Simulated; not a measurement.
**Screening in Sr2GaSbO6 (I4/m)**

Aim: the electronic dielectric constant of Sr2GaSbO6 (I4/m) by perturbation theory, a sum over states and the RPA step of G0W0.

Calculated with an electronic-structure code; linear response on LDA, plane waves, PAW.

## 1. Starting point

It takes space group I4/m (No. 87, tetragonal). Conventional cell: a = 5.595 Å, b = 5.595 Å, c = 8.106 Å, α = 90.00°, β = 90.00°, γ = 90.00°. Nearest to Sr lie 12 O at 2.61 to 3.07 Å. Nearest to Ga lie 6 O at 2.00 to 2.04 Å. Nearest to Sb lie 6 O at 2.01 Å. O has 1 Ga at 2.00 Å and 1 Sb at 2.01 Å and 4 Sr at 2.61 to 3.07 Å nearest. Nearest to O lie 1 Sb at 2.01 Å and 1 Ga at 2.04 Å and 4 Sr at 2.80 Å. Farther neighbours and most contacts between anions are not listed.

The cell and positions are those that the Materials Project relaxed with its own functionals (PBE, PBE+U or r2SCAN), kept fixed. Spin-orbit coupling is left out unless a step names it.

## 2. Response to a homogeneous field

The response to a uniform field gives ε∞, a yardstick for the screening that GW builds on its mesh.

This step: dielectric response by perturbation theory, LDA, plane waves, PAW; PAW set soft_1.

input.yaml reads:

```yaml
crystal:
  lattice:
    - [-2.797294, 2.797294, 4.052986]
    - [2.797294, -2.797294, 4.052986]
    - [2.797294, 2.797294, -4.052986]
  atoms:
    - { symbol: Sr, position: [0.75, 0.25, 0.5] }
    - { symbol: Sr, position: [0.25, 0.75, 0.5] }
    - { symbol: Ga, position: [0.0, 0.0, 0.0] }
    - { symbol: Sb, position: [0.5, 0.5, 0.0] }
    - { symbol: O, position: [0.791948, 0.708613, 0.500561] }
    - { symbol: O, position: [0.291387, 0.791948, 0.083335] }
    - { symbol: O, position: [0.708613, 0.208052, 0.916665] }
    - { symbol: O, position: [0.208052, 0.291387, 0.499439] }
    - { symbol: O, position: [0.747908, 0.747908, 0.0] }
    - { symbol: O, position: [0.252092, 0.252092, 0.0] }
kpoints:
  mp_grid: { grid: [6, 6, 6] }
hamiltonian:
  xc: lda
  pseudopotentials: { kind: paw, paw: { folder: soft_1 }, xc_functional: pbe }
scf:
  occupations: { method: fixed }
dielectric: {}
```

Started as:

```bash
$ dft run input.yaml --threads 2 --pin off --max-ram 92160MiB --backend cuda --events-out ev --progress --plain --runs-dir out --devices 1 --max-vram 13GiB
```

Numbers of over 12 decimals in the logs are rounded to 6 here.

The program printed:

```text
GPUs: using 1 of 1 available (devices: 1).
Engine: dft, x86_64-unknown-linux-gnu
Pseudopotentials: kind: paw
Pseudopotential: Sr, paw, valence charge 10, recommended cutoff 420 eV (normal), soft_1/Sr.paw
Pseudopotential: Ga, paw, valence charge 13, recommended cutoff 420 eV (normal), soft_1/Ga.paw
Pseudopotential: Sb, paw, valence charge 15, recommended cutoff 420 eV (normal), soft_1/Sb.paw
Pseudopotential: O, paw, valence charge 6, recommended cutoff 420 eV (normal), soft_1/O.paw
Functional definition: SPW92
  exchange = slater_x
  correlation = pw_c
device memory: the entry about to start is reckoned to put 2.3 GiB on a device that reports 35.2 GiB free (of which the cap on the GPU budget leaves the run 13.0 GiB)
GPU FFT provider: cuFFT
GPU libraries: cuBLAS 13.8.2, cuFFT 12.4.0, cuSOLVER 12.3.4
Crystal: 10 atoms, lattice volume = 126.856 Å³
Basis set: ecut = 420 eV, 2469 PW (Γ), exchange–correlation on 80×80×80 points (8 copies of the dense FFT grid, shifted against one another)
Bands: 52, of which v1, the nominal top of the filled ones, is band 42 counted from 1 (41 counted from 0)
Symmetry: 8 space group operations
k-points: 112 of 216 (irreducible under 1 space group operation, time reversal used)
Non-local potential: Sr, projectors of the file, l = 0: 3, l = 1: 2, l = 2: 2
Non-local potential: Ga, projectors of the file, l = 0: 2, l = 1: 2, l = 2: 3, l = 3: 1
Non-local potential: Sb, projectors of the file, l = 0: 2, l = 1: 2, l = 2: 2, l = 3: 1
Non-local potential: O, projectors of the file, l = 0: 2, l = 1: 2, l = 2: 1
PAW form: soft (Blöchl's): semilocal exchange-correlation on the pseudo side does not see the compensation charge
PAW frozen core: Sr, regenerated for the run's functional, and the local potential with it (the file was generated under x = pbe(κ = 0.804, μ = 0.219515), c = pbe(β = 0.066725))
PAW frozen core: Ga, regenerated for the run's functional, and the local potential with it (the file was generated under x = pbe(κ = 0.804, μ = 0.219515), c = pbe(β = 0.066725))
PAW frozen core: Sb, regenerated for the run's functional, and the local potential with it (the file was generated under x = pbe(κ = 0.804, μ = 0.219515), c = pbe(β = 0.066725))
PAW frozen core: O, regenerated for the run's functional, and the local potential with it (the file was generated under x = pbe(κ = 0.804, μ = 0.219515), c = pbe(β = 0.066725))
PAW one-centre angular grid: Sr, 110 points (default); XC on 64 Gauss nodes
PAW one-centre angular grid: Ga, 590 points (default); XC on 64 Gauss nodes
PAW one-centre angular grid: Sb, 590 points (default); XC on 64 Gauss nodes
PAW one-centre angular grid: O, 110 points (default); XC on 64 Gauss nodes
Initial density: superposition of atomic densities (chi_scale 0.1, normalization cell, long waves kept (reshape's long-wave potential 0.00 eV rms))
Initial wavefunctions: pseudopotential atomic-orbital guess
GPU buffer pool allocated for 64000 grid points (all kernels)
GPU transforms: local potential and band sums: pruned to the plane-wave sphere, on 40×40×40
Functional: x = slater, c = lda
SCF iter   1: F=—  HF=-20273.841717 eV  |F-HF|=—  |Δ(HF+E_count)|=         —  Δρ=7.37e-2  dr2=6.78e0  ethr=3.10e-3  ⟨swp⟩=6.8  Hψ=24536  notcnv=0  defer=774
preconditioner: auto → Resta (q_TF=auto, 2.547 Å⁻¹)  ε∞=3.8  [insulator: Δε(μ)=1.894 eV  Ē_g=17.547 eV  n_scr=26 (ndim 8)  ℏωp=29.5 eV  f_vac=0.000  ε∞_Penn≈3.8]
SCF iter   2: F=—  HF=-20271.966457 eV  |F-HF|=—  |Δ(HF+E_count)|=    1.88e0  Δρ=3.64e-2  dr2=1.91e0  ethr=3.10e-3  ⟨swp⟩=3.3  Hψ=11115  notcnv=0  defer=733
SCF iter   3: F=—  HF=-20271.312468 eV  |F-HF|=—  |Δ(HF+E_count)|=   6.54e-1  Δρ=1.85e-2  dr2=3.19e-1  ethr=2.28e-3  ⟨swp⟩=3.7  Hψ=11922  notcnv=0  defer=852
SCF iter   4: F=—  HF=-20271.198784 eV  |F-HF|=—  |Δ(HF+E_count)|=   1.14e-1  Δρ=4.44e-3  dr2=1.83e-2  ethr=3.80e-4  ⟨swp⟩=3.0  Hψ=10226  notcnv=0  defer=888
SCF iter   5: F=—  HF=-20271.196375 eV  |F-HF|=—  |Δ(HF+E_count)|=   2.41e-3  Δρ=2.07e-3  dr2=4.09e-3  ethr=2.17e-5  ⟨swp⟩=3.1  Hψ=10496  notcnv=0  defer=896
SCF iter   6: F=—  HF=-20271.195239 eV  |F-HF|=—  |Δ(HF+E_count)|=   1.14e-3  Δρ=6.05e-4  dr2=3.66e-4  ethr=4.87e-6  ⟨swp⟩=2.0  Hψ=9326  notcnv=0  defer=896
SCF iter   7: F=—  HF=-20271.195219 eV  |F-HF|=—  |Δ(HF+E_count)|=   1.98e-5  Δρ=1.69e-4  dr2=2.47e-5  ethr=4.35e-7  ⟨swp⟩=2.0  Hψ=8277  notcnv=0  defer=895
SCF iter   8: F=—  HF=-20271.195222 eV  |F-HF|=—  |Δ(HF+E_count)|=   2.98e-6  Δρ=5.87e-5  dr2=3.27e-6  ethr=2.94e-8  ⟨swp⟩=2.0  Hψ=8967  notcnv=0  defer=868
SCF iter   9: F=—  HF=-20271.195230 eV  |F-HF|=—  |Δ(HF+E_count)|=   7.86e-6  Δρ=1.73e-5  dr2=2.80e-7  ethr=3.89e-9  ⟨swp⟩=2.1  Hψ=9512  notcnv=0  defer=848
SCF iter  10: F=—  HF=-20271.195230 eV  |F-HF|=—  |Δ(HF+E_count)|=   7.46e-8  Δρ=3.28e-6  dr2=1.42e-8  ethr=3.33e-10  ⟨swp⟩=2.3  Hψ=10108  notcnv=0  defer=849
SCF iter  11: F=—  HF=-20271.195230 eV  |F-HF|=—  |Δ(HF+E_count)|=   3.43e-9  Δρ=6.97e-7  dr2=8.27e-10  ethr=1.69e-11  ⟨swp⟩=2.5  Hψ=9692  notcnv=0  defer=849
SCF iter  12: F=—  HF=-20271.195230 eV  |F-HF|=—  |Δ(HF+E_count)|=  1.09e-11  Δρ=4.86e-7  dr2=2.57e-10  ethr=1.00e-12  ⟨swp⟩=16.0  Hψ=32455  notcnv=0
SCF iter  13: F=-20271.195230 eV  HF=-20271.195230 eV  |F-HF|=0.00e0  |Δ(HF+E_count)|=  1.09e-10  Δρ=1.11e-7  dr2=9.02e-12  ethr=1.00e-12  ⟨swp⟩=3.0  Hψ=14257  notcnv=0
SCF 1 converged in 13 iterations: F = -20271.195230 eV  dr2 = 9.02e-12
  greatest PAW one-centre occupation: 0.999 electrons in one spin orbital (limit 2), on the Sb atom at site 3 (counted from 0), in its partial waves of l = 2
the response reads at least the filled bands of the reference SCF and the lowest empty band at each k-point, and that SCF's band table does not vouch for those bands. The notice of the band table in this run's record says why
device memory: the entry about to start is reckoned to put 0.8 GiB on a device that reports 34.5 GiB free (of which the cap on the GPU budget leaves the run 12.8 GiB)
NSCF: frozen V_eff on 1 k-points
device memory: the entry about to start is reckoned to put 0.8 GiB on a device that reports 34.5 GiB free (of which the cap on the GPU budget leaves the run 12.8 GiB)
NSCF: frozen V_eff on 1 k-points
device memory: the entry about to start is reckoned to put 0.8 GiB on a device that reports 34.5 GiB free (of which the cap on the GPU budget leaves the run 12.8 GiB)
NSCF: frozen V_eff on 1 k-points
device memory: the entry about to start is reckoned to put 0.8 GiB on a device that reports 34.5 GiB free (of which the cap on the GPU budget leaves the run 12.8 GiB)
NSCF: frozen V_eff on 1 k-points
device memory: the entry about to start is reckoned to put 0.1 GiB (of the 0.3 GiB reckoned in all, the device holds 0.2 GiB already) on a device that reports 34.5 GiB free (of which the cap on the GPU budget leaves the run 12.8 GiB)
device memory: the entry about to start is reckoned to put 2.6 GiB (of the 2.8 GiB reckoned in all, the device holds 0.2 GiB already) on a device that reports 34.5 GiB free (of which the cap on the GPU budget leaves the run 12.8 GiB)
DFPT response loops at Γ: preconditioner auto → Resta (q_TF=auto, 2.547 Å⁻¹)  ε∞=7.1 (no band partly filled); β = 1.00, the filter's whole step (`scf.mixing.beta` (0.50) is not read by the response loops at its default; to damp them type it under 1.00, their step now; it binds the ground state too); Broyden in place of MSR1
── the response to a field inside a basis, on 6×6×6 k-points: an SCF that follows is theirs, and a resumed run solves both again ──
device memory: the entry about to start is reckoned to put 0.4 GiB on a device that reports 46.8 GiB free (of which the cap on the GPU budget leaves the run 12.8 GiB)
GPU FFT provider: cuFFT
GPU libraries: cuBLAS 13.8.2, cuFFT 12.4.0, cuSOLVER 12.3.4
Bands: 43, of which v1, the nominal top of the filled ones, is band 42 counted from 1 (41 counted from 0)
k-points: 35 of 216
Initial density: handed on by an earlier stage of this run
Initial wavefunctions: pseudopotential atomic-orbital guess (no wavefunctions were taken with the density)
GPU buffer pool allocated for 64000 grid points (all kernels)
GPU transforms: band sums: pruned to the plane-wave sphere, on 40×40×40
Eigensolver: Dense (35 Hₖ)
SCF iter   1: F=—  HF=-20270.859143 eV  |F-HF|=—  |Δ(HF+E_count)|=         —  Δρ=7.40e-4  dr2=1.88e-4  ethr=1.00e-1
preconditioner: auto → Resta (q_TF=auto, 2.547 Å⁻¹)  ε∞=5.1  [insulator: Δε(μ)=1.450 eV  Ē_g=14.495 eV  n_scr=26 (ndim 8)  ℏωp=29.5 eV  f_vac=0.000  ε∞_Penn≈5.1]
SCF iter   2: F=—  HF=-20270.859176 eV  |F-HF|=—  |Δ(HF+E_count)|=   3.31e-5  Δρ=3.95e-4  dr2=5.71e-5  ethr=2.23e-7
SCF iter   3: F=—  HF=-20270.859200 eV  |F-HF|=—  |Δ(HF+E_count)|=   2.36e-5  Δρ=9.78e-5  dr2=5.64e-6  ethr=6.80e-8
SCF iter   4: F=—  HF=-20270.859199 eV  |F-HF|=—  |Δ(HF+E_count)|=   1.27e-6  Δρ=1.84e-5  dr2=3.76e-7  ethr=6.72e-9
SCF iter   5: F=-20270.859199 eV  HF=-20270.859199 eV  |F-HF|=3.88e-8  |Δ(HF+E_count)|=   1.33e-8  Δρ=6.79e-6  dr2=6.11e-8  ethr=4.48e-10
SCF 1 converged in 5 iterations: F = -20270.859199 eV  dr2 = 6.11e-8
device memory: the entry about to start is reckoned to put 0.1 GiB (of the 0.2 GiB reckoned in all, the device holds 0.1 GiB already) on a device that reports 50.7 GiB free (of which the cap on the GPU budget leaves the run 12.7 GiB)
device memory: the entry about to start is reckoned to put 2.1 GiB on a device that reports 50.7 GiB free (of which the cap on the GPU budget leaves the run 12.6 GiB)
DFPT response loops at Γ: preconditioner auto → Resta (q_TF=auto, 2.547 Å⁻¹)  ε∞=6.4 (no band partly filled); β = 1.00, the filter's whole step (`scf.mixing.beta` (0.50) is not read by the response loops at its default; to damp them type it under 1.00, their step now; it binds the ground state too); Broyden in place of MSR1
SCF converged after 13 iterations
Free energy (F): -20271.195230 eV
Harris-Foulkes:  -20271.195230 eV  (|F-HF|=0.00e0)
Internal energy: -20271.195230 eV  (E = F + TS)
E sigma→0 (E₀):  -20271.195230 eV
Fermi energy:    8.939552 eV
--- Per-component energies (eV) ---
  E_band       = -248.913151
  E_kinetic    = 1751.302120
  E_local      = -5872.551701  (includes V_loc(G=0)·N_el)
  E_nonlocal   = 1113.890246
  E_hartree    = 2456.463131
  E_xc         = -930.619407
  E_vxc        = -1002.320705  (∫ρ·V_xc dr)
  E_paw        = -12422.528895  (= ΣΔE_a)
  E_vpaw       = -1152.164006  (= ΣTr[D̂ρ^β])
  E_aug_tail   = 0.004541  (compensation charges beyond the density's cutoff)
  E_ewald      = -6370.612356
  E_core_change = 3.457091  (= ΣΔE_core)
  E_smearing   = -0.000000  (= −TS)
  E_closure    = -0.000000  (closes the sum)
  Σ components = -20271.195230   (vs F -20271.195230, Δ=0.00e0)
--- Band table (eV; the first three rows and the last of 112) ---
  k-point 0: bands = [... 38 lower, 8.3307, 8.3307, 8.9368, 8.9368, 10.1453, 14.3518, 14.5937, 14.7209, ... 6 higher]
  k-point 1: bands = [... 38 lower, 8.2489, 8.3978, 8.6240, 8.9396, 10.8339, 14.7627, 15.0058, 15.0202, ... 6 higher]
  k-point 2: bands = [... 38 lower, 8.0288, 8.0496, 8.2221, 8.9309, 12.3129, 15.5993, 15.7652, 15.8771, ... 6 higher]
  k-point 111: bands = [... 38 lower, 7.8916, 8.1095, 8.1095, 8.9026, 13.4380, 15.7789, 15.8671, 16.0599, ... 6 higher]
--- Dielectric response (ions clamped): 3 representative field directions + reference, inside a basis on a mesh of 216 k-points (Σ response iterations 18) ---
  ε∞ (high-frequency dielectric tensor):
        4.724913     0.000000     0.000000
        0.000000     4.724913    -0.000000
        0.000000    -0.000000     4.732580
  Born effective charges Z* (e; rows j = field, columns β = displacement):
    site 0:
         2.48374    0.02372    0.00000
        -0.02372    2.48374    0.00000
         0.00000   -0.00000    2.64794
    site 1:
         2.48374    0.02372    0.00000
        -0.02372    2.48374    0.00000
         0.00000   -0.00000    2.64794
    site 2:
         3.82403   -0.39114    0.00000
         0.39114    3.82403    0.00000
         0.00000   -0.00000    3.99388
    site 3:
         4.65278    0.50290    0.00000
        -0.50290    4.65278   -0.00000
         0.00000   -0.00000    4.69270
    site 4:
        -2.47899   -0.79364    0.00000
        -0.71371   -2.52703   -0.00000
         0.00000    0.00000   -1.78789
    site 5:
        -2.52703    0.71371    0.00000
         0.79364   -2.47899   -0.00000
         0.00000   -0.00000   -1.78789
    site 6:
        -2.52703    0.71371    0.00000
         0.79364   -2.47899    0.00000
         0.00000   -0.00000   -1.78789
    site 7:
        -2.47899   -0.79364    0.00000
        -0.71371   -2.52703    0.00000
         0.00000   -0.00000   -1.78789
    site 8:
        -1.71613    0.00033    0.00000
        -0.00033   -1.71613    0.00000
         0.00000    0.00000   -3.41545
    site 9:
        -1.71613    0.00033    0.00000
        -0.00033   -1.71613    0.00000
         0.00000    0.00000   -3.41545
  Z* charge neutrality: 2.417e-2 e pre-enforcement
  solved inside a basis spanned on kpoints, on 6×6×6 k-points, its susceptibility summed on 10×10×12: ε∞ is read to err by 2.5e-2, Z* by 2.9e-2 e (field_mesh: kpoints solves on kpoints); Z* is corrected for what the basis lacks
```

Wall time 2.2 min (1 × NVIDIA H100 80GB HBM3 (shared by 6 runs) with 2 threads of AMD EPYC 7R13 (Zen 3), shared host); peak memory 3.3 GiB; 3.5 min of CPU time.

Numbers from this step:

| Property | Result |
| --- | --- |
| stated error of ε∞ | 0.025 |

One over ε∞ averages 0.21, somewhat under the quarter of exact exchange in PBE0.

High-frequency dielectric tensor:

```
4.72 0.00 0.00
0.00 4.72 0.00
0.00 0.00 4.73
```

Born effective charge (e), principal values of the symmetric part by kind of site:

```tsv
atom	atoms with these values	low	middle	high	mean
Sr1	2	2.48	2.48	2.65	2.54
Ga3	1	3.82	3.82	3.99	3.88
Sb4	1	4.65	4.65	4.69	4.67
O5	4	-3.26	-1.79	-1.75	-2.26
O9	2	-3.42	-1.72	-1.72	-2.28
```

In full for Sr1:

```
 2.48  0.02  0.00
-0.02  2.48  0.00
 0.00  0.00  2.65
```

## 3. Independent-particle spectrum

The independent-particle spectrum shows where the oscillator strength lies, before excitons and local fields.

This step: independent-particle optics on LDA, plane waves, PAW; PAW set soft_1.

input.yaml: that of step 2 with these lines changed.

```diff
@@ -23,2 +23,4 @@
   occupations: { method: fixed }
-dielectric: {}
+  n_extra_bands: 86
+output:
+  optics: { e_range: [0, 25], de: 0.1, sigma: 0.2 }
```

The program printed:

```text
[...]
GPUs: using 1 of 1 available (devices: 1).
[...]
GPU FFT provider: cuFFT
GPU libraries: cuBLAS 13.8.2, cuFFT 12.4.0, cuSOLVER 12.3.4
Crystal: 10 atoms, lattice volume = 126.856 Å³
Basis set: ecut = 420 eV, 2469 PW (Γ)
Bands: 128, of which v1, the nominal top of the filled ones, is band 42 counted from 1 (41 counted from 0)
Symmetry: 8 space group operations
[...]
k-points: 36 of 216
[...]
GPU buffer pool allocated for 64000 grid points (all kernels)
[...]
SCF iter   1: F=—  HF=-20273.842824 eV  |F-HF|=—  |Δ(HF+E_count)|=         —  Δρ=7.37e-2  dr2=6.77e0  ethr=3.10e-3  ⟨swp⟩=4.7  Hψ=16913  notcnv=0  defer=2999
[...]
SCF iter  12: F=-20271.195226 eV  HF=-20271.195226 eV  |F-HF|=3.64e-12  |Δ(HF+E_count)|=  3.64e-11  Δρ=7.90e-8  dr2=5.51e-12  ethr=1.00e-12  ⟨swp⟩=17.1  Hψ=46544  notcnv=0
SCF 1 converged in 12 iterations: F = -20271.195226 eV  dr2 = 5.51e-12
[...]
Optics k sum: 0 of 36 k-points
Optics k sum: 2 of 36 k-points
[...]
Optics k sum: 36 of 36 k-points
[...]
SCF converged after 12 iterations
Free energy (F): -20271.195226 eV
[...]
Internal energy: -20271.195226 eV  (E = F + TS)
E sigma→0 (E₀):  -20271.195226 eV
Fermi energy:    8.939550 eV
[...]
--- Band table (eV; the first three rows and the last of 36) ---
  k-point 0: bands = [... 38 lower, 8.3307, 8.3307, 8.9368, 8.9368, 10.1453, 14.3518, 14.5937, 14.7209, ... 82 higher]
  k-point 1: bands = [... 38 lower, 8.2489, 8.3978, 8.6240, 8.9396, 10.8339, 14.7627, 15.0058, 15.0202, ... 82 higher]
  k-point 2: bands = [... 38 lower, 8.0288, 8.0496, 8.2221, 8.9309, 12.3129, 15.5993, 15.7652, 15.8771, ... 82 higher]
  k-point 35: bands = [... 38 lower, 7.8916, 8.1095, 8.1095, 8.9026, 13.4380, 15.7789, 15.8671, 16.0599, ... 82 higher]
```

The job ended after 45 s (1 × NVIDIA H100 80GB HBM3 (shared by 6 runs) with 2 threads; peak memory 2.5 GiB).

Numbers from this step:

| Quantity | Value |
| --- | --- |
| ε∞ without local fields (xx, yy, zz) | 4.954, 4.954, 4.932 |
| electrons in the f-sum (xx, yy, zz) | 57.60, 57.60, 57.57 |
| bands in the explicit sum (the static value is completed to all bands) | 128 |

The sum gives ε∞ = 4.95 and 4.93 without local fields.

(Part 1 of 2 ends here.)

[Paths, hosts, dates, memory and timing lines, banners, echoed tables and standing remarks are left out of the program output.]

[Logs are printed without paths, hosts, clocks, repeated set-up lines and the standing remarks that a program may print on its own settings, such as how far it seeks lower states.]

[Runs of the session that timed out or met a known fault of the program may be left out.]

[Cells called generated may have been cut or substituted from an entry of the Crystallography Open Database or the Materials Project.]

[Hosts, paths, dates, database ids (printed as entryN), source tags and the programs' standing remarks are cut or masked in the printed files.]
